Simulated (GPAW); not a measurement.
# Bands by layer and vacuum level of monolayer T-VS2, part 3 of 4

Aim: the bands that angle-resolved photoemission would see on monolayer T-VS2, and the vacuum level.

GPAW 26.7.0; DFT, PBEsol, PAW datasets of GPAW, plane waves, scalar-relativistic.

So far: The structure; The crystal that the slab is cut from; Relaxation.

## Step 4: Bands by layer

The main run: bands along the zone's path, the DOS and the planar potential.

run.py

```python
import json
import numpy as np
from ase import Atoms
from ase.parallel import paropen
from gpaw import GPAW, PW, FermiDirac, Mixer, MixerDif, setup_paths

setup_paths.insert(0, '.')
atoms = Atoms(['S', 'V', 'S'],
              cell=[[3.26855, 0.0, 0.0], [-1.634275, 2.830647, 0.0], [0.0, 0.0, 17.846142]],
              scaled_positions=[[0.333331, 0.666663, 0.579564], [0.666667, 0.333333, 0.5], [2e-06, 4e-06, 0.420436]],
              pbc=(True, True, True),
              magmoms=[0.0, 2.0, 0.0])
params = dict(mode=PW(420),
              xc='PBEsol',
              kpts={'size': (12, 12, 1), 'gamma': True},
              occupations=FermiDirac(0.05),
              nbands=-8,
              maxiter=200,
              txt='gs.txt',
              mixer=MixerDif(0.05, 8, 80))
atoms.calc = calc = GPAW(**params)
atoms.get_potential_energy()
ef = calc.get_fermi_level()
nk, ns = len(calc.get_ibz_k_points()), calc.get_number_of_spins()
out = dict(free=atoms.get_potential_energy(force_consistent=True), ef=ef, nel=calc.get_number_of_electrons(), cell=atoms.cell[:], frac=atoms.get_scaled_positions(wrap=False),
           eig=[[calc.get_eigenvalues(k, s) for k in range(nk)] for s in range(ns)], forces=atoms.get_forces(apply_constraint=False), moments=atoms.get_magnetic_moments())
out['v'] = calc.get_electrostatic_potential().mean(axis=(0, 1))
out['site_potential'] = calc.get_atomic_electrostatic_potentials()
dos = calc.dos(shift_fermi_level=False)
e = ef + np.arange(-30, 12, 0.05)
out['e'], out['dos'] = e - ef, dos.raw_dos(e, width=0.15)
kpts = [[0.333333, 0.333333, 0.0], [0.316667, 0.316667, 0.0], [0.3, 0.3, 0.0], [0.283333, 0.283333, 0.0], ..., [0.35, 0.3, 0.0]]  # list cut here
bands = calc.fixed_density(kpts=kpts, symmetry='off', txt='bands.txt', convergence={'bands': -2})
out['band_e'] = [[bands.get_eigenvalues(k, s) for k in range(len(kpts))] for s in range(ns)]
bands.write('bands.gpw', mode='all')
with paropen('out.json', 'w') as f:
    json.dump(out, f, default=lambda a: a.tolist())
```

Command:

```bash
> gpaw-setup -f PBEsol S > setup.log
> gpaw-setup -f PBEsol V > setup.log
> OMP_NUM_THREADS=1 mpirun -n 4 gpaw python run.py > run.log
```

Numbers of over 12 decimals in the logs are rounded to 6 here.

What it wrote:

```text
__  _  _
 | _ |_)|_||  |
 |__||  | ||/\| - 26.7.0

units:  Angstrom and eV
cores:  4
OpenMP: True

Versions:

Paths:

Git-hashes:

OMP_NUM_THREADS: 1

Environment variables:
  GPAW_CPUPY:          False
  GPAW_DEBUG:          False
  GPAW_MPI_BACKEND:    cgpaw
  GPAW_MPI_OPTIONS:    None
  GPAW_NO_C_EXTENSION: False
  GPAW_NO_GPU_MPI:     False
  GPAW_TRACE:          False
  GPAW_USE_GPUS:       False

Input parameters:
  mode=PW(ecut=420.0),
  kpts=MonkhorstPack(size=(12, 12, 1), gamma=True),
  maxiter=200,
  mixer=Pulay(name='pulay', nmaxold=8, beta=0.05, weight=80, sigma=0.015, g_ss=None),
  nbands=-8,
  occupations=Occupations(name='fermi-dirac', width=0.05, fixmagmom=False),
  xc=XC(name='PBEsol')

Diagonalizing LCAO Hamiltonian
Converting LCAO to pw mode

         S

            V

       S

Atoms  # Å, Bohr magnetons
|   | symbol |         x |        y |         z |    initial magnetic moments |
|---|--------|-----------|----------|-----------|-----------------------------|
| 0 |      S | -0.000002 | 1.887088 | 10.342981 | ( 0.0000,  0.0000,  0.0000) |
| 1 |      V |  1.634277 | 0.943548 |  8.923071 | ( 0.0000,  0.0000,  2.0000) |
| 2 |      S |  0.000000 | 0.000011 |  7.503161 | ( 0.0000,  0.0000,  0.0000) |

Unit cell  # Å
| periodic |         x |        y |         z |   lengths |     angles |
|----------|-----------|----------|-----------|-----------|------------|
|      yes |  3.268550 | 0.000000 |  0.000000 |  3.268550 |  90.000000 |
|      yes | -1.634275 | 2.830647 |  0.000000 |  3.268550 |  90.000000 |
|      yes |  0.000000 | 0.000000 | 17.846142 | 17.846142 | 120.000003 |

Number of symmetries: 1
Symmetry operations  # r_c * U_cc + t_c -> r_c
|   | kind |            matrix            |
|---|------|------------------------------|
| 0 |  E   |  1, 0, 0,  0, 1, 0,  0, 0, 1 |

BZ-sampling:
  Number of BZ points: 144
  Number of IBZ points: 74

  Monkhorst-Pack size: [12, 12, 1]
  Monkhorst-Pack shift: [0.041667, 0.041667, 0.0]

K-points  # in reciprocal-cell coordinates
|     |                                coordinates |     weight |
|-----|--------------------------------------------|------------|
|   0 | ( -0.00000000,  -0.00000000,   0.00000000) | 0.00694444 |
|   1 | ( -0.00000000,   0.08333333,   0.00000000) | 0.01388889 |
|   2 | ( -0.00000000,   0.16666667,   0.00000000) | 0.01388889 |
|   3 | ( -0.00000000,   0.25000000,   0.00000000) | 0.01388889 |
|   4 | ( -0.00000000,   0.33333333,   0.00000000) | 0.01388889 |
|   5 | ( -0.00000000,   0.41666667,   0.00000000) | 0.01388889 |
|   6 | ( -0.00000000,   0.50000000,   0.00000000) | 0.00694444 |
|   7 | (  0.08333333,  -0.41666667,   0.00000000) | 0.01388889 |
|   8 | (  0.08333333,  -0.33333333,   0.00000000) | 0.01388889 |
|   9 | (  0.08333333,  -0.25000000,   0.00000000) | 0.01388889 |
| ... |                                            |            |
|  73 | (  0.50000000,   0.50000000,   0.00000000) | 0.00694444 |

Plane wave coefficients: 3299
Cutoff: 420.0 eV

Spin-components: 2 (collinear spins)
Bands:           21
Projectors:      16
Spin-degeneracy: 1
Datatype:        complex128

  Storage: CPU
  Wave functions: 164_052_672 bytes (41_013_168 per core)
  Projectors: 89_838_368 bytes (22_459_592 per core)

Parallelization:
  kpt:    4
  domain: 1
  band:   1

Density:
  Valence electrons: 25.0
  Components: 2
  Grid points: [16 16 90]
  Charge: 0.0  # |e|

Potential:
  Grid points: [16 16 90]

species:
  S:
    name:    Sulfur
    Z:       16.0
    valence: 6
    core:    10
    charge:  0.0  # [|e|]
    compensation charges:
      type: gauss
      rc: 0.24  # [Å]
      lmax: 2
    cutoffs:
      filter: 1.77  # [Å]
      core: 1.66  # [Å]
    projectors
    | kind |    occ | energy [eV] | rcut [Å] |
    |------|--------|-------------|----------|
    |   3s |  2.000 |     -17.192 |    0.974 |
    |   3p |  4.000 |      -6.978 |    0.979 |
    |    s |        |      10.020 |    0.974 |
    |    p |        |      20.234 |    0.979 |
    |    d |        |       0.000 |    0.900 |

    Using partial waves for S as LCAO basis

  V:
    name:    Vanadium
    Z:       23.0
    valence: 13
    core:    10
    charge:  0.0  # [|e|]
    compensation charges:
      type: gauss
      rc: 0.37  # [Å]
      lmax: 2
    cutoffs:
      filter: 2.14  # [Å]
      core: 0.96  # [Å]
    projectors
    | kind |    occ | energy [eV] | rcut [Å] |
    |------|--------|-------------|----------|
    |   3s |  2.000 |     -70.022 |    1.254 |
    |   4s |  2.000 |      -4.715 |    1.254 |
    |   3p |  6.000 |     -43.949 |    1.281 |
    |   4p |  0.000 |      -1.426 |    1.281 |
    |   3d |  3.000 |      -5.183 |    1.169 |
    |    d |        |      22.028 |    1.169 |

    Using partial waves for V as LCAO basis

Reference energy: -47473.137201  # eV

eigensolver:
  PPCG
  Converge bands: occupied
  niter=2

density mixing:
  Pulay-Mixer
  Linear mixing parameters: 0.05
  Old densities: 8
  Fourier metric: weight=80, sigma=0.015

occupation numbers:
  Fermi-Dirac:
    width: 0.0500  # eV

poisson solver:
  ecut: 3360.0  # eV

xc functional:
  name: PBEsol with 2 nearest neighbor stencil

Initialization done in: 1.829 s

convergence criteria:
- Maximum [total energy] change in last 3 cyles: 0.0005 eV / valence electron
- Maximum integral of absolute [dens]ity change: 0.0001 electrons / valence electron
- Maximum integral of absolute [eigenst]ate change: 4e-08 eV^2 / valence electron
maximum number of iterations: 200

SCF iterations
|iter     |     time |      energy | eigst |  dens |  magmom |
|---------|----------|-------------|-------|-------|---------|
|iter:   1|       0s |  -20.719286 | +0.37 |       |  +2.0016|
|iter:   2|       3s |  -20.635356 | -1.05 | -0.95 |  +1.9502|
|iter:   3|       7s |  -20.441906 | -1.83 | -1.00 |  +1.7968|
|iter:   4|      10s |  -20.383096 | -1.91 | -1.13 |  +1.6256|
|iter:   5|      14s |  -20.396562 | -2.10 | -1.24 |  +1.4203|
|iter:   6|      17s |  -20.427342 | -2.48 | -1.39 |  +1.0774|
|iter:   7|      21s |  -20.438466 | -3.33 | -1.82 |  +0.9335|
|iter:   8|      24s |  -20.444085 | -3.52 | -1.95 |  +0.8286|
|iter:   9|      28s |  -20.444698c| -4.33 | -2.12 |  +0.8174|
|iter:  10|      32s |  -20.449116c| -3.51 | -2.18 |  +0.7183|
|iter:  11|      35s |  -20.449579c| -4.31 | -2.41 |  +0.6998|
|iter:  12|      39s |  -20.449292c| -3.76 | -2.58 |  +0.6356|
|iter:  13|      42s |  -20.449485c| -4.91 | -2.79 |  +0.6465|
|iter:  14|      46s |  -20.449599c| -5.54 | -3.12 |  +0.6530|
|iter:  15|      50s |  -20.449536c| -5.85 | -3.19 |  +0.6479|
|iter:  16|      53s |  -20.449487c| -6.02 | -3.24 |  +0.6440|
|iter:  17|      57s |  -20.449472c| -5.83 | -3.28 |  +0.6405|
|iter:  18|      60s |  -20.449425c| -6.33 | -3.42 |  +0.6372|
|iter:  19|      64s |  -20.449263c| -5.39 | -3.45 |  +0.6238|
|iter:  20|      67s |  -20.449268c| -6.96 | -3.79 |  +0.6237|
|iter:  21|      71s |  -20.449260c| -7.45c| -3.87 |  +0.6230|
|iter:  22|      74s |  -20.449217c| -6.58 | -3.89 |  +0.6195|
|iter:  23|      76s |  -20.449212c| -7.63c| -4.12c|  +0.6189|

Converged in 23 steps
SCF loop duration: 79.186 s (3.443 s/step)
Energy contributions relative to reference atoms: (reference = -47473.137201)

Energy contributions:
  Kinetic:           5.070540
  Coulomb:          -8.314101
  Zero:              0.211257
  External:          0.000000
  Xc:              -17.409060
  Entropy:          -0.015698
  Spinorbit:         0.000000
  ----------------------------
  Free energy:     -20.457061
  Extrapolated:    -20.449212

dipole moment: (-4.929652, -9.264334, 0.000005)  # |e|*Ang

Total magnetic moment: (0.000000, 0.000000, 0.618917)

Local magnetic moments
|        x |        y |         z |
|----------|----------|-----------|
| 0.000000 | 0.000000 | -0.026785 |  # S    0
| 0.000000 | 0.000000 |  0.600485 |  # V    1
| 0.000000 | 0.000000 | -0.026785 |  # S    2

Fermi level: -1.774
Eigenvalues  # (at kpt = [-0.000, -0.000, 0.000])
| band index |      eig [eV] | occ [0-1] |      eig [eV] | occ [0-1] |
|------------|---------------|-----------|---------------|-----------|
|          0 |       -66.717 |     1.000 |       -66.095 |     1.000 |
|        ... |               |           |               |           |
|          3 |       -40.593 |     1.000 |       -39.934 |     1.000 |
|          4 |       -15.971 |     1.000 |       -15.968 |     1.000 |
|          5 |       -14.649 |     1.000 |       -14.670 |     1.000 |
|          6 |        -7.026 |     1.000 |        -6.906 |     1.000 |
|          7 |        -4.859 |     1.000 |        -4.682 |     1.000 |
|          8 |        -4.859 |     1.000 |        -4.682 |     1.000 |
|          9 |        -3.566 |     1.000 |        -3.562 |     1.000 |
|         10 |        -2.304 |     1.000 |        -1.684 |     0.143 |
|         11 |        -2.303 |     1.000 |        -1.684 |     0.142 |
|         12 |        -1.692 |     0.164 |        -1.600 |     0.030 |
|         13 |        -1.554 |     0.012 |        -1.600 |     0.030 |
|         14 |        -1.554 |     0.012 |        -1.123 |     0.000 |
|         15 |         1.468 |     0.000 |         1.627 |     0.000 |
|         16 |         1.468 |     0.000 |         1.627 |     0.000 |
|         17 |         3.320 |     0.000 |         3.355 |     0.000 |
|         18 |         3.634 |     0.000 |         3.651 |     0.000 |
|        ... |               |           |               |           |
|         20 |         4.738 |     0.000 |         4.837 |     0.000 |

No gap
No difference between direct/indirect transitions

Forces  # eV/Ang
|        x |        y |        z |
|----------|----------|----------|
|  0.00001 | -0.00004 |  0.00827 |  # S    0
| -0.00001 |  0.00000 | -0.00002 |  # V    1
| -0.00000 |  0.00004 | -0.00830 |  # S    2

Force computation time: 0.246  # s
```

Wall time 1.9 min (4 MPI ranks of Arm Neoverse V1, shared host).

This step gave:

* absolute magnetization: 0.6541 μB
* DOS at the Fermi level: 1.869 states/eV/cell

A(k,E), total, spin up over k along the path and E. Zero: Fermi level.

Ten even steps from '0' (0.01 eV⁻¹) to '9' (4.30 eV⁻¹), each cell a mean:
```
631001356530003312243100132146
233333321100000133200000001332
000110000000000000000000000000
000011111000000011111111110000
777766567651114677665443456777
444432111138984110001223322444
000123333344544432100000133100
000000001137674212333333310000
000001334661015775311222000000
000023114533333412565322300000
001320243100000120002333463100
664114541111111133211111125666
556773133347775334333455555555
012443311330002311333322223310
132013443100000033341000000231
843465443100000024433333333348
355410001333333310023100001243
000000000000100000001311123200
000000000000000000000023320000
000000000000000000000000000000
000000000000000000000000000000
000000000000000000000000000000
```
Columns: k along the path (Å⁻¹) from 0 to 3.03; rows upwards: E (eV) from -7.7 to 2.86.

A(k,E), total, spin dn over k along the path and E. Zero: Fermi level.

Values in eV⁻¹, 12 rows by 16 columns, each cell a mean:
```
1.4 1.1 1.1 1.3 1.6 0.6 0.1 0.3 1.0 1.1 0.6 0.2 0.2 0.5 1.1 1.4
1.7 1.5 1.3 1.2 1.1 0.4 0.2 0.2 0.9 1.7 1.6 1.4 1.3 1.4 1.7 1.7
1.5 1.7 1.9 1.8 1.9 2.6 2.4 2.6 1.8 0.7 0.6 0.8 0.9 1.0 1.4 1.4
0.1 0.1 0.2 0.3 0.4 1.0 2.8 2.0 0.9 1.0 1.1 1.0 1.0 0.9 0.2 0.1
0.1 0.1 0.2 1.0 1.6 2.0 0.3 1.1 2.2 1.9 1.1 0.8 0.8 0.2 0.1 0.1
0.2 0.8 1.0 1.1 1.4 0.6 1.0 0.8 0.9 0.5 1.2 1.4 1.4 1.8 0.7 0.2
2.8 2.3 2.1 1.5 1.3 1.5 2.0 1.8 1.2 1.7 1.1 1.5 1.9 2.1 2.5 2.8
0.6 1.3 1.2 1.6 1.1 0.7 0.2 0.4 1.0 1.1 1.5 0.8 0.5 0.5 1.1 0.7
2.7 1.9 1.9 1.3 1.1 0.8 0.5 0.6 1.0 1.4 1.5 1.1 1.0 1.0 1.2 2.5
0.2 0.3 0.1 0.1 0.1 0.3 0.6 0.5 0.1 0.1 0.2 1.0 1.0 1.0 1.0 0.3
0.0 0.0 0.0 0.0 0.0 0.0 0.0 0.0 0.0 0.0 0.0 0.1 0.2 0.1 0.1 0.0
0.0 0.0 0.0 0.0 0.0 0.0 0.0 0.0 0.0 0.0 0.0 0.0 0.0 0.0 0.0 0.0
```
Columns: k along the path (Å⁻¹) from 0 to 3.03; rows upwards: E (eV) from -7.7 to 2.86.

A(k,E), top over k along the path and E. Zero: Fermi level.

Values in eV⁻¹, 12 rows by 16 columns, each cell a mean:
```
0.81 0.55 0.53 0.93 1.13 0.57 0.13 0.31 0.75 0.71 0.48 0.15 0.11 0.41 0.64 0.82
0.30 0.28 0.35 0.32 0.32 0.15 0.07 0.10 0.30 0.45 0.33 0.17 0.10 0.12 0.21 0.30
0.53 0.59 0.70 0.82 0.98 1.24 1.09 1.26 1.01 0.64 0.47 0.27 0.13 0.21 0.45 0.52
0.08 0.14 0.19 0.24 0.30 0.58 1.38 0.99 0.46 0.42 0.33 0.29 0.28 0.41 0.21 0.08
0.03 0.04 0.14 0.64 0.89 1.20 0.25 0.74 1.22 1.10 0.68 0.66 0.67 0.13 0.04 0.04
0.13 0.50 0.69 0.56 0.87 0.41 0.59 0.47 0.54 0.34 0.87 0.90 0.86 1.08 0.37 0.13
1.77 1.39 1.21 0.91 0.64 0.53 0.72 0.64 0.54 0.85 0.55 0.72 0.88 1.05 1.55 1.76
0.40 0.81 0.72 0.86 0.47 0.35 0.10 0.21 0.46 0.56 0.81 0.52 0.39 0.42 0.75 0.42
1.57 1.07 1.09 0.76 0.61 0.37 0.18 0.26 0.51 0.77 0.88 0.71 0.70 0.69 0.70 1.49
0.16 0.21 0.08 0.04 0.05 0.21 0.39 0.32 0.09 0.04 0.16 0.56 0.51 0.56 0.59 0.22
0.03 0.03 0.02 0.01 0.01 0.02 0.02 0.02 0.01 0.01 0.02 0.05 0.16 0.10 0.04 0.03
0.01 0.01 0.01 0.01 0.01 0.01 0.01 0.01 0.01 0.01 0.01 0.01 0.02 0.02 0.01 0.01
```
Columns: k along the path (Å⁻¹) from 0 to 3.03; rows upwards: E (eV) from -7.7 to 2.86.

A(k,E), middle over k along the path and E. Zero: Fermi level.

Ten even steps from '0' (0.01 eV⁻¹) to '9' (2.90 eV⁻¹), each cell a mean:
```
631001243210001211221000012246
122222210000000012100000001111
111122210000000000122334332111
777654333210000234455666667777
999986544432123333445556667999
444333332234743222111234444344
000012222224542222222222222100
000000000135554211222222100000
000000112430002343211111000000
000011012212221201232111100000
001100121000000010001222232100
553113321222322233211111112455
223541122357775322212344543222
001233211320002310123211112200
011002443100000024431000000010
532343333200000134421111111225
122200000243334310012000000121
000000000000000000000210112100
000000000000000000000011100000
000000000000000000000000000000
000000000000000000000000000000
000000000000000000000000000000
```
Columns: k along the path (Å⁻¹) from 0 to 3.03; rows upwards: E (eV) from -7.7 to 2.86.

[end of part 3 of 4]

[Logs are printed without paths, hosts, clocks, repeated set-up lines and the standing remarks that a program may print on its own settings, such as how far it seeks lower states.]

[Hosts, paths, dates, database ids (printed as entryN), source tags and the programs' standing remarks are cut or masked in the printed files.]

[Maps of the electrostatic potential energy from the unnamed code leave out the sawtooth potential of an applied field or a dipole correction, so their vacuum need not be flat; work functions include it.]
